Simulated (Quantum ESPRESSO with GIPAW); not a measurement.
# Si2N2O (Sinoite): how strain moves the 15N line

GIPAW runs (PBEsol, plane-wave PAW from pslibrary 1.0.0 recipes, cutoffs 55 and 340 Ry, one 4×4×4 mesh for all shielding runs; Quantum ESPRESSO with GIPAW, a patched development version; no spin-orbit coupling, no macroscopic shape term) on Si2N2O (Sinoite), space group Cmc2_1 before straining. The cell below is strained equally along all axes, and the atoms are relaxed in pw.x at each strain, zero included.

```
CELL_PARAMETERS angstrom
4.43450 -2.74650 0.00000
4.43450 2.74650 0.00000
0.00000 0.00000 4.84900
ATOMIC_POSITIONS crystal
Si 0.32805 0.02433 0.77611
Si 0.67195 0.97567 0.27611
Si 0.97567 0.67195 0.77611
Si 0.02433 0.32805 0.27611
O 0.21873 0.78127 0.71875
O 0.78127 0.21873 0.21875
N 0.34073 0.09075 0.12252
N 0.65927 0.90925 0.62252
N 0.90925 0.65927 0.12252
N 0.09075 0.34073 0.62252
```

The cell is an entry of the Crystallography Open Database.

The bonds are those of N (atom 7; bound to Si3). One row is withheld.

```tsv
strain (%)	mean bond (Å)	σ_iso Si (ppm)	σ_iso O (ppm)	σ_iso N (ppm)	span N (ppm)
-1.5	1.7151	380.18	149.34	145.84	19.8
-1.125	1.7174	?	?	?	?
-0.75	1.7199	381.67	150.65	145.43	19.4
0	1.7255	383.18	151.31	144.61	19.2
+0.375	1.7290	383.98	151.59	143.88	18.9
+0.75	1.7328	384.57	151.41	143.03	18.8
+1.5	1.7419	385.51	150.78	140.77	18.4
```

**Task.** Fit σ_iso of N against strain, judge whether a straight line is enough, and predict the withheld row at -1.125 %.

1. With n = 6: Σx = 0.375, Σy = 863.56, Σx² = 5.7656, Σxy = 44.550.

2. Slope b = (nΣxy − ΣxΣy)/(nΣx² − (Σx)²) = -1.64 ppm per %, intercept a = (Σy − bΣx)/n = 144.03 ppm.

3. Residuals (run less line), in the order of the table: -0.65, +0.17, +0.58, +0.47, +0.23, -0.80 ppm. They bend in one sense; the largest is 15.7 % of the range of σ, so a quadratic term is needed: σ = 144.58 − 1.671 x − 0.568 x², with residuals of 0.08 ppm or less.

4. At -1.125 % (inside the fitted range) the line gives 145.88 ppm and the parabola 145.74 ppm.

5. The run gives:

```tsv
strain (%)	mean bond (Å)	σ_iso Si (ppm)	σ_iso O (ppm)	σ_iso N (ppm)	span N (ppm)
-1.125	1.7174	380.90	149.93	145.73	19.6
```

Prediction less run: the line misses by +0.15 ppm, the parabola by +0.01 ppm. By the parabola, a strain of +1 % changes σ of N by -2.24 ppm and one of −1 % by +1.10 ppm; the mean slope is -1.64 ppm per %, or 1.9 ppm for 0.01 Å of mean bond length. The shift moves the opposite way, scaled by the slope of a reference line. Over the table σ of Si goes from 380.18 to 385.51 ppm. Over the table σ of O goes from 149.34 to 150.78 ppm, not steadily. Zero strain is the database's lattice with relaxed atoms, not this functional's rest cell, and neither cutoff nor mesh was tested for the slopes. The omitted shape term, common to all sites, changes with strain too. This build of gipaw.x prints that it is not audited and that its numbers are no references by themselves. The relaxations ran on cheaper settings and stop at small residual forces, which adds noise that small residuals can't be told from.

Wall times in the study that this comes from, which may hold more runs than are used here (PBEsol, Si2N2O, 10 atoms), all on 4 MPI ranks of Arm Neoverse V1, shared host:

| program | run | k-mesh | cutoff | runs | wall time |
| --- | --- | --- | --- | --- | --- |
| Quantum ESPRESSO's pw.x | SCF | 4×4×4 | 55 Ry | 8 | 58 to 86 s each |
| Quantum ESPRESSO's pw.x | relaxation of atoms | 4×4×3 | 50 Ry | 1 | 4.6 min |
| Quantum ESPRESSO's gipaw.x | NMR shieldings | 4×4×4 | 55 Ry | 7 | 6.9 to 7.3 min each |
| Quantum ESPRESSO's pw.x | relaxation of atoms | 4×4×4 | 50 Ry | 6 | 3.7 to 5.8 min each |

Each time is that of one step. Some steps read the files of earlier runs, which need not all be listed here.

[Banner, clock, file and message-heading lines were taken out of the pw.x and gipaw.x logs.]

[Logs are printed without paths, hosts, clocks, repeated set-up lines and the standing remarks that a program may print on its own settings, such as how far it seeks lower states.]

[Hosts, paths, dates, database ids (printed as entryN), source tags and the programs' standing remarks are cut or masked in the printed files.]

[This study's Quantum ESPRESSO runs used a patched development version (8.0dev).]
